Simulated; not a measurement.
## Angle-resolved view of monolayer ZrHBr

Wanted: the bands by layer, the work function or ionisation potential, and valence spectra of monolayer ZrHBr.

Method: DFT, LDA, plane-wave PAW, default files, scalar-relativistic.

### Step 1. The starting structure

The structure is trigonal, space group P-3m1 (No. 164). The conventional cell has a = 3.451 Å, b = 3.451 Å, c = 10.228 Å, α = 90.00°, β = 90.00°, γ = 120.00°. Zr has 4 H at 2.07 to 2.18 Å and 3 Br at 2.76 Å nearest. Br has 3 Zr at 2.76 Å and 1 H at 2.79 Å nearest. H has 4 Zr at 2.07 to 2.18 Å nearest. Farther neighbours and most contacts between anions are not listed.

As a file:

```cif
data_structure
_symmetry_space_group_name_H-M 'P-3m1'
_symmetry_Int_Tables_number 164
_cell_length_a 3.4510
_cell_length_b 3.4510
_cell_length_c 10.2284
_cell_angle_alpha 90.000
_cell_angle_beta 90.000
_cell_angle_gamma 120.000
_cell_volume 105.49
loop_
_atom_site_label
_atom_site_type_symbol
_atom_site_symmetry_multiplicity
_atom_site_Wyckoff_symbol
_atom_site_fract_x
_atom_site_fract_y
_atom_site_fract_z
_atom_site_occupancy
Zr1 Zr 2 d 0.66667 0.33333 0.35601 1
Br1 Br 2 d 0.66667 0.33333 0.83119 1
H1 H 2 d 0.66667 0.33333 0.55837 1
```

### Step 2. The crystal that the slab is cut from

The crystal itself, as given and without relaxation, is the reference for what the surface changes.

File input.yaml:

```yaml
crystal:
  lattice:
    - [3.4509752346, 0.0, 0.0]
    - [-1.7254876173, 2.988632221, 0.0]
    - [0.0, 0.0, 10.228425]
  atoms:
    - { symbol: Zr, position: [0.6666666667, 0.3333333333, 0.356008] }
    - { symbol: Zr, position: [0.3333333333, 0.6666666667, 0.643992] }
    - { symbol: Br, position: [0.6666666667, 0.3333333333, 0.831187] }
    - { symbol: Br, position: [0.3333333333, 0.6666666667, 0.168813] }
    - { symbol: H, position: [0.6666666667, 0.3333333333, 0.55837] }
    - { symbol: H, position: [0.3333333333, 0.6666666667, 0.44163] }
kpoints:
  mp_grid: { grid: [12, 12, 4] }
scf:
  occupations: { method: fermi_dirac, width: 0.05 }
  n_extra_bands: 12
hamiltonian:
  xc: lda
  pseudopotentials: { kind: paw }
output:
  forces: true
  stress: true
  efg: { contact_densities: true }
  dos:
    projected: true
    de: 0.05
    e_range: [-30, 12]
    nscf_kmesh: { grid: [18, 18, 6] }
```

On the command line:

```sh
$ dft run input.yaml --threads 2 --pin off --max-ram 4096MiB --backend cpu --events-out ev --progress --plain --runs-dir out
```

Numbers of over 12 decimals in the logs are rounded to 6 here.

Output:

```text
scf.n_extra_bands = 12 over 20 filled bands (N_el = 40.0): the run solves 32 bands
Zr: output.efg is read without spin–orbit coupling, which moves field gradients at and beside such atoms by some per cent and up to a factor of two; PAW files take it under magnetization.noncollinear and magnetization.spin_orbit
Engine: dft, aarch64-unknown-linux-gnu
Pseudopotentials: kind: paw
Pseudopotential: Zr, paw, valence charge 12, recommended cutoff 420 eV (normal), Zr.paw
Pseudopotential: Br, paw, valence charge 7, recommended cutoff 420 eV (normal), Br.paw
Pseudopotential: H, paw, valence charge 1, recommended cutoff 420 eV (normal), H.paw
Functional definition: SPW92
  exchange = slater_x
  correlation = pw_c
Crystal: 6 atoms, lattice volume = 105.493 Å³
Basis set: ecut = 420 eV, 2039 PW (Γ)
Bands: 32, of which v1, the nominal top of the filled ones, is band 20 counted from 1 (19 counted from 0)
Symmetry: 12 space group operations
Space group: P-3m1 (ITA 164), of the structure as read, at distance tolerance 4.7e-5 Å
k-points: 69 of 576
Non-local potential: Zr, projectors of the file, l = 0: 3, l = 1: 2, l = 2: 2, l = 3: 2
Non-local potential: Br, projectors of the file, l = 0: 2, l = 1: 2, l = 2: 2
Non-local potential: H, projectors of the file, l = 0: 2, l = 1: 1
PAW form: soft (Blöchl's): semilocal exchange-correlation on the pseudo side does not see the compensation charge
PAW frozen core: Zr, regenerated for the run's functional, and the local potential with it (the file was generated under x = pbe(κ = 0.804, μ = 0.219515), c = pbe(β = 0.066725))
PAW frozen core: Br, regenerated for the run's functional, and the local potential with it (the file was generated under x = pbe(κ = 0.804, μ = 0.219515), c = pbe(β = 0.066725))
PAW one-centre angular grid: Zr, 590 points (default); XC on 64 Gauss nodes
PAW one-centre angular grid: Br, 110 points (default); XC on 64 Gauss nodes
PAW one-centre angular grid: H, 110 points (default); XC on 64 Gauss nodes
Initial density: superposition of atomic densities (neutral atoms: chi_scale 0, normalization atom), corrected by the library's trained network
Initial wavefunctions: pseudopotential atomic-orbital guess
Functional: x = slater, c = lda
SCF iter   1: F=—  HF=-13579.456332 eV  |F-HF|=—  |Δ(HF+E_count)|=         —  Δρ=9.32e-3  dr2=1.18e-1  ethr=1.77e-3  ⟨swp⟩=6.0  Hψ=10775  notcnv=0  defer=42
preconditioner: auto → LDOS  [metal: Δε(μ)=0.013 eV  Ē_g=9.960 eV  σ=0.050 eV  W_gap=0.07  n_scr=24 (ndim 8)  ℏωp=17.7 eV  f_vac=0.025  D(μ)=2.29/eV (n_scr^D=6)  β→1.0]
SCF iter   2: F=—  HF=-13579.431158 eV  |F-HF|=—  |Δ(HF+E_count)|=   2.52e-2  Δρ=4.30e-3  dr2=2.88e-2  ethr=2.95e-4  ⟨swp⟩=2.7  Hψ=4097  notcnv=0  defer=277
SCF iter   3: F=—  HF=-13579.423759 eV  |F-HF|=—  |Δ(HF+E_count)|=   7.40e-3  Δρ=1.19e-3  dr2=4.00e-3  ethr=7.20e-5  ⟨swp⟩=2.0  Hψ=3713  notcnv=0  defer=277
SCF iter   4: F=—  HF=-13579.422698 eV  |F-HF|=—  |Δ(HF+E_count)|=   1.06e-3  Δρ=2.77e-4  dr2=1.36e-4  ethr=1.00e-5  ⟨swp⟩=2.0  Hψ=2629  notcnv=0  defer=277
SCF iter   5: F=—  HF=-13579.422659 eV  |F-HF|=—  |Δ(HF+E_count)|=   3.89e-5  Δρ=9.40e-5  dr2=1.95e-5  ethr=3.41e-7  ⟨swp⟩=2.1  Hψ=3219  notcnv=0  defer=277
SCF iter   6: F=—  HF=-13579.422655 eV  |F-HF|=—  |Δ(HF+E_count)|=   3.94e-6  Δρ=2.20e-5  dr2=4.97e-7  ethr=4.87e-8  ⟨swp⟩=2.0  Hψ=2580  notcnv=0  defer=277
SCF iter   7: F=-13579.422655 eV  HF=-13579.422655 eV  |F-HF|=5.08e-9  |Δ(HF+E_count)|=   2.71e-8  Δρ=3.85e-6  dr2=1.51e-8  ethr=2.50e-10  ⟨swp⟩=11.3  Hψ=11135  notcnv=0
SCF 1 converged in 7 iterations: F = -13579.422655 eV  dr2 = 1.51e-8
  greatest PAW one-centre occupation: 0.997 electrons in one spin orbital (limit 2), on the Zr atom at site 1 (counted from 0), in its partial waves of l = 0
NSCF: frozen V_eff on 202 k-points
SCF converged after 7 iterations
Free energy (F): -13579.422655 eV
Harris-Foulkes:  -13579.422655 eV  (|F-HF|=5.08e-9)
Internal energy: -13579.405354 eV  (E = F + TS)
E sigma→0 (E₀):  -13579.414004 eV
Entropy (-TS):   -0.017302 eV (-2.884 meV/atom)
Fermi energy:    9.682720 eV
--- Per-component energies (eV) ---
  E_band       = -298.496895
  E_kinetic    = 961.092583
  E_local      = -2628.923288  (includes V_loc(G=0)·N_el)
  E_nonlocal   = 313.619319
  E_hartree    = 931.618102
  E_xc         = -862.036466
  E_vxc        = -615.323193  (∫ρ·V_xc dr)
  E_paw        = -10020.515573  (= ΣΔE_a)
  E_vpaw       = -192.195065  (= ΣTr[D̂ρ^β])
  E_aug_tail   = -0.002218  (compensation charges beyond the density's cutoff)
  E_ewald      = -2275.411637
  E_core_change = 1.153824  (= ΣΔE_core)
  E_smearing   = -0.017302  (= −TS)
  E_closure    = 0.000000  (closes the sum)
  Σ components = -13579.422655   (vs F -13579.422655, Δ=0.00e0)
--- Forces (eV/Å), atoms counted from 1 ---
  atom   1  Zr     0.00000000     0.00000000    -0.10246217
  atom   2  Zr    -0.00000000    -0.00000000     0.10246217
  atom   3  Br    -0.00000000    -0.00000000    -0.58132318
  atom   4  Br     0.00000000     0.00000000     0.58132318
  atom   5  H     -0.00000000    -0.00000000    -0.00240431
  atom   6  H      0.00000000     0.00000000     0.00240431
  max |Σ_I F_I| component: 1.79e-17 eV/Å
--- Stress (GPa, compression-positive) ---
       -6.225873       0.000000       0.000000
       -0.000000      -6.225873      -0.000000
        0.000000      -0.000000      -6.510948
  P = ⅓ Tr σ = -6.3209 GPa (-63.209 kbar)
--- PAW observables at the nuclei: V_zz in 10²¹ V/m², potentials from the cell's mean, atoms counted from 1 ---
  atom   1  Zr V_zz =    +2.138766   η = 0.0000   by run symmetry: allowed
            electrostatic potential = -5923.556192 V   contact ρ = 488364.003903 e/Å³
  atom   2  Zr V_zz =    +2.138766   η = 0.0000   by run symmetry: allowed
            electrostatic potential = -5923.556192 V   contact ρ = 488364.003903 e/Å³
  atom   3  Br V_zz =    +4.759807   η = 0.0000   by run symmetry: allowed
            electrostatic potential = -4910.261834 V   contact ρ = 291866.898607 e/Å³
  atom   4  Br V_zz =    +4.759807   η = 0.0000   by run symmetry: allowed
            electrostatic potential = -4910.261834 V   contact ρ = 291866.898607 e/Å³
  atom   5  H  V_zz =    +0.250781   η = 0.0000   by run symmetry: allowed
            electrostatic potential = -44.266618 V   contact ρ = 2.678101 e/Å³
  atom   6  H  V_zz =    +0.250781   η = 0.0000   by run symmetry: allowed
            electrostatic potential = -44.266618 V   contact ρ = 2.678101 e/Å³
--- Band table (eV; the first three rows and the last of 69) ---
  k-point 0: bands = [... 16 lower, 6.4344, 6.4344, 8.5830, 9.8319, 9.8319, 10.1889, 10.1889, 11.6550, ... 8 higher]
  k-point 1: bands = [... 16 lower, 6.4584, 6.4584, 8.7115, 9.8357, 9.8357, 10.1775, 10.1775, 11.6619, ... 8 higher]
  k-point 2: bands = [... 16 lower, 6.4703, 6.4703, 8.8364, 9.8397, 9.8397, 10.1659, 10.1659, 11.6687, ... 8 higher]
  k-point 68: bands = [... 16 lower, 4.8210, 4.8210, 7.9685, 9.9165, 10.2850, 11.3778, 11.7615, 11.7615, ... 8 higher]
```

The job ended after 17 s (2 threads of Arm Neoverse V2, shared host; peak memory 0.56 GiB).

Numbers from this step:

| Property | Result |
| --- | --- |
| free energy | -13579.4227 eV |
| energy at zero smearing | -13579.4140 eV |
| smearing term TS | 0.01730 eV |
| Fermi energy | 9.683 eV |
| symmetry operations | 12 |
| pressure | -6.321 GPa |
| zero of energy | Fermi level |
| share of occupied states in no projected shell | 0.0065 of the occupied states in the window |
| DOS at the Fermi level | 1.804 states/eV/cell |

Recipe: projected DOS times atomic cross section and asymmetry factor (linear light, 54.7° from the polarisation), occupied states only, Fermi edge at 300 K, a Lorentzian width of 0.05 eV growing by 0.08 eV per eV of binding energy, and a resolution of 0.45 eV. Curves are cut 10 eV under the photon energy, above any shell that the free atom's threshold puts out of reach, or at the lower edge of the window: 29.4 eV at 60 eV, 29.4 eV at 1486.7 eV, 29.4 eV at 2984.3 eV and 29.4 eV at 5950 eV. Matrix elements of the solid and inelastic losses aren't modelled, nor non-dipole terms, which matter above 3 keV.

How the area divides among the shells (%):

```tsv
shell	60 eV	1486.7 eV	2984.3 eV	5950 eV
Zr 4p	55.6	57.7	59.8	58.4
Zr 4d	13.6	8.6	4.5	2.2
Br 4s	8.9	11.0	14.4	20.0
Br 4p	15.5	21.9	20.4	18.1
H 1s	5.5	0.0	0.0	0.0
```

At the Fermi level the DOS is 1.80 states/eV a cell, and on the broadened curves Zr 4d holds 89 % of the total there.

### Step 3. Relaxation

System of this step: ZrHBr. The cell holds 6 atoms: 2 Br, 2 Zr and 2 H. Cell: a = 3.451 Å, b = 3.451 Å, c = 21.775 Å, α = 90.0°, β = 90.0°, γ = 120.0°. It derives from ZrHBr. How the cell was made: sheets cut from a layered crystal; 1 sheet. Regions: L1, 1 atom (1 Br); L2, 1 atom (1 Zr); L3, 1 atom (1 H); in, 2 atoms (1 H and 1 Zr); rest, 1 atom (1 Br). Vacuum lies along c.

Levels and vacuum steps follow bond lengths, so the atoms are relaxed first. A dispersion term is on. Its parameters are those fitted for PBE, a rough choice beside LDA, which binds strongly by itself.

File input.yaml:

```yaml
crystal:
  lattice:
    - [3.450975235, 0.0, 0.0]
    - [-1.725487617, 2.988632221, 0.0]
    - [0.0, 0.0, 21.775042781]
  atoms:
    - { symbol: Br, position: [0.666666667, 0.333333333, 0.655568989] }
    - { symbol: Zr, position: [0.333333333, 0.666666667, 0.567637588] }
    - { symbol: H, position: [0.666666667, 0.333333333, 0.527418232] }
    - { symbol: H, position: [0.333333333, 0.666666667, 0.472581768] }
    - { symbol: Zr, position: [0.666666667, 0.333333333, 0.432362412] }
    - { symbol: Br, position: [0.333333333, 0.666666667, 0.344431011] }
kpoints:
  mp_grid: { grid: [12, 12, 1] }
scf:
  occupations: { method: fermi_dirac, width: 0.05 }
  n_extra_bands: 8
hamiltonian:
  xc: lda
  pseudopotentials: { kind: paw }
  dispersion: d3bj
output:
  forces: true
  write_potential: true
  volumetric_format: []
relax:
  f_tol: 0.03
  max_steps: 45
```

Output:

```text
Warning: the engine holds no damping parameters fitted to this dispersion correction and functional, so the run takes those fitted to pbe (hamiltonian.dispersion, under Limitations)
[...]
Crystal: 6 atoms, lattice volume = 224.581 Å³
Basis set: ecut = 420 eV, 4357 PW (Γ)
Bands: 28, of which v1, the nominal top of the filled ones, is band 20 counted from 1 (19 counted from 0)
Symmetry: 12 space group operations
[...]
k-points: 19 of 144
[...]
SCF iter   1: F=—  HF=-13580.853738 eV  |F-HF|=—  |Δ(HF+E_count)|=         —  Δρ=6.37e-3  dr2=1.15e-1  ethr=1.77e-3  ⟨swp⟩=8.7  Hψ=3055  notcnv=0  defer=4
[...]
SCF iter   6: F=-13580.825694 eV  HF=-13580.825694 eV  |F-HF|=2.64e-8  |Δ(HF+E_count)|=   2.36e-6  Δρ=1.57e-5  dr2=6.86e-7  ethr=4.37e-8  ⟨swp⟩=10.7  Hψ=4618  notcnv=0
SCF 1 converged in 6 iterations: F = -13580.825694 eV  dr2 = 6.86e-7
[...]
relax step   1: F+E_penalty+E_count = -13580.82569397 eV  Δ(F+E_penalty+E_count) = +0.000e0 eV  max|allowed force component| = 7.517e-1 eV/Å  Δτ_max = 0.0000 Å  (6 SCF iters, dr2 threshold 2.25e-5 eV, accepted)
[...]
iter 1 solved again at ethr=7.86e-4 eV; its pass at ethr=3.10e-3 eV (dr2=3.14e-1 eV) is discarded
[...]
SCF iter   5: F=-13580.948938 eV  HF=-13580.948939 eV  |F-HF|=1.32e-6  |Δ(HF+E_count)|=   6.44e-6  Δρ=7.08e-5  dr2=9.57e-6  ethr=8.83e-8  ⟨swp⟩=12.1  Hψ=5220  notcnv=0
SCF 2 converged in 5 iterations: F = -13580.948938 eV  dr2 = 9.57e-6
relax step   2: F+E_penalty+E_count = -13580.94893759 eV  Δ(F+E_penalty+E_count) = -1.232e-1 eV  max|allowed force component| = 1.641e-1 eV/Å  Δτ_max = 0.1949 Å  (5 SCF iters, dr2 threshold 3.53e-5 eV, accepted)
SCF iter   1: F=—  HF=-13580.954551 eV  |F-HF|=—  |Δ(HF+E_count)|=         —  Δρ=8.10e-4  dr2=3.52e-3  ethr=1.22e-4  ⟨swp⟩=3.2  Hψ=1259  notcnv=0  defer=25
[...]
SCF iter   5: F=-13580.953775 eV  HF=-13580.953775 eV  |F-HF|=6.58e-8  |Δ(HF+E_count)|=   9.67e-8  Δρ=8.65e-6  dr2=1.49e-7  ethr=4.21e-9  ⟨swp⟩=12.5  Hψ=4476  notcnv=0
SCF 3 converged in 5 iterations: F = -13580.953775 eV  dr2 = 1.49e-7
relax step   3: F+E_penalty+E_count = -13580.95377537 eV  Δ(F+E_penalty+E_count) = -4.838e-3 eV  max|allowed force component| = 4.501e-2 eV/Å  Δτ_max = 0.0214 Å  (5 SCF iters, dr2 threshold 1.68e-6 eV, accepted)
SCF iter   1: F=—  HF=-13580.954194 eV  |F-HF|=—  |Δ(HF+E_count)|=         —  Δρ=2.06e-4  dr2=3.07e-4  ethr=5.90e-6  ⟨swp⟩=2.3  Hψ=1135  notcnv=0  defer=24
[...]
SCF iter   5: F=-13580.954040 eV  HF=-13580.954040 eV  |F-HF|=7.08e-9  |Δ(HF+E_count)|=   5.50e-8  Δρ=2.25e-6  dr2=9.34e-9  ethr=2.50e-10  ⟨swp⟩=11.3  Hψ=4002  notcnv=0
SCF 4 converged in 5 iterations: F = -13580.954040 eV  dr2 = 9.34e-9
relax step   4: F+E_penalty+E_count = -13580.95404024 eV  Δ(F+E_penalty+E_count) = -2.649e-4 eV  max|allowed force component| = 9.327e-4 eV/Å  Δτ_max = 0.0064 Å  (5 SCF iters, accepted)
NSCF: frozen V_eff on 19 k-points
the band table was solved once a step of the walk had ended and its energy, with any forces and stress, was formed, with the checks that follow a solve (3396 applications of the Hamiltonian). They found nothing against the state; the energy, forces and stress were not computed again (output.eigenvalues in the input reference)
WARN: The output density's exchange-correlation potential varies sharply where the density is thin. Do not read a vacuum level from v_tot or v_xc, or from such a field of the output density. On a cell that repeats whose density bears no net charge and no dipole along the vacuum's axis use v_es (v_loc + v_h of the components); under efield.dipole_correction with no amplitude use v_es + v_field, which holds any externa [...]
SCF converged after 5 iterations
Free energy (F): -13580.954040 eV
[...]
Internal energy: -13580.936800 eV  (E = F + TS)
E sigma→0 (E₀):  -13580.945420 eV
Entropy (-TS):   -0.017240 eV (-2.873 meV/atom)
Fermi energy:    2.586588 eV
[...]
--- Forces (eV/Å), atoms counted from 1 ---
  atom   1  Br     0.00000000     0.00000000     0.00066784
  atom   2  Zr     0.00000000     0.00000000     0.00093271
  atom   3  H      0.00000000     0.00000000     0.00022205
  atom   4  H     -0.00000000     0.00000000    -0.00022205
  atom   5  Zr    -0.00000000    -0.00000000    -0.00093271
  atom   6  Br    -0.00000000     0.00000000    -0.00066784
  max |Σ_I F_I| component: 4.63e-18 eV/Å
--- Band table (eV; the first three rows and the last of 19) ---
  k-point 0: bands = [... 16 lower, -1.0024, -1.0024, 1.8134, 2.5773, 2.5773, 3.0914, 3.0914, 4.7049, ... 4 higher]
  k-point 1: bands = [... 16 lower, -1.1002, -1.0578, 1.8072, 2.3615, 2.6075, 2.9779, 3.2003, 4.5285, ... 4 higher]
  k-point 2: bands = [... 16 lower, -1.2311, -1.2126, 1.6317, 1.9626, 2.7491, 2.9663, 3.5262, 4.3588, ... 4 higher]
  k-point 18: bands = [... 16 lower, -2.2132, -2.2132, 0.7070, 2.9216, 3.1539, 4.7853, 4.7853, 4.8306, ... 4 higher]
--- Relaxed structure (4 steps of the walk, 4 accepted, 0 SCFs on fresh bases) ---
  F+E_penalty+E_count = -13580.95404024 eV   max|allowed force component| = 9.327e-4 eV/Å
  atoms:
    - { symbol: Br, position: [0.666667, 0.333333, 0.647897] }
    - { symbol: Zr, position: [0.333333, 0.666667, 0.564084] }
    - { symbol: H, position: [0.666667, 0.333333, 0.527223] }
    - { symbol: H, position: [0.333333, 0.666667, 0.472777] }
    - { symbol: Zr, position: [0.666667, 0.333333, 0.435916] }
    - { symbol: Br, position: [0.333333, 0.666667, 0.352103] }
```

It took 9.7 s on 2 threads; peak memory 0.48 GiB; 19 s of CPU time.

Step by step:

```tsv
step	energy less that of the first step (eV)	largest force component (eV/Å)
1	0.0000	0.7517
2	-0.1232	0.1641
3	-0.1281	0.0450
4	-0.1283	0.0009
```

The run keeps the 12 symmetry operations that it works with, so distortions that break them were not tested.

The atoms that moved most (Å):

```tsv
atom	dx	dy	dz	length
Br1	0.000	0.000	-0.167	0.167
Br6	0.000	0.000	0.167	0.167
Zr2	0.000	0.000	-0.077	0.077
Zr5	0.000	0.000	0.077	0.077
```

Final coordinates:

```xyz
6
Lattice="3.4510 0.0000 0.0000 -1.7255 2.9886 0.0000 0.0000 0.0000 21.7750" Properties=species:S:1:pos:R:3
Br    1.7255    0.9962   14.1080
Zr    0.0000    1.9924   12.2830
H     1.7255    0.9962   11.4803
H     0.0000    1.9924   10.2947
Zr    1.7255    0.9962    9.4921
Br    0.0000    1.9924    7.6670
```

This step gave:

```yaml
free_energy: -13580.9540 eV
energy_at_zero_smearing: -13580.9454 eV
smearing_term_ts: 0.01724 eV
fermi_energy: 2.587 eV
work_function_upper_face: 3.749 eV
work_function_lower_face: 3.749 eV
```

The relaxation ends 21 meV an atom lower, with a largest force component of 9.3e-4 eV/Å.

[end of part 1 of 3]

[Logs are printed without paths, hosts, clocks, repeated set-up lines and the standing remarks that a program may print on its own settings, such as how far it seeks lower states.]

[Hosts, paths, dates, database ids (printed as entryN), source tags and the programs' standing remarks are cut or masked in the printed files.]

[Maps of the electrostatic potential energy from the program leave out the sawtooth potential of an applied field or a dipole correction, so their vacuum need not be flat; work functions include it.]
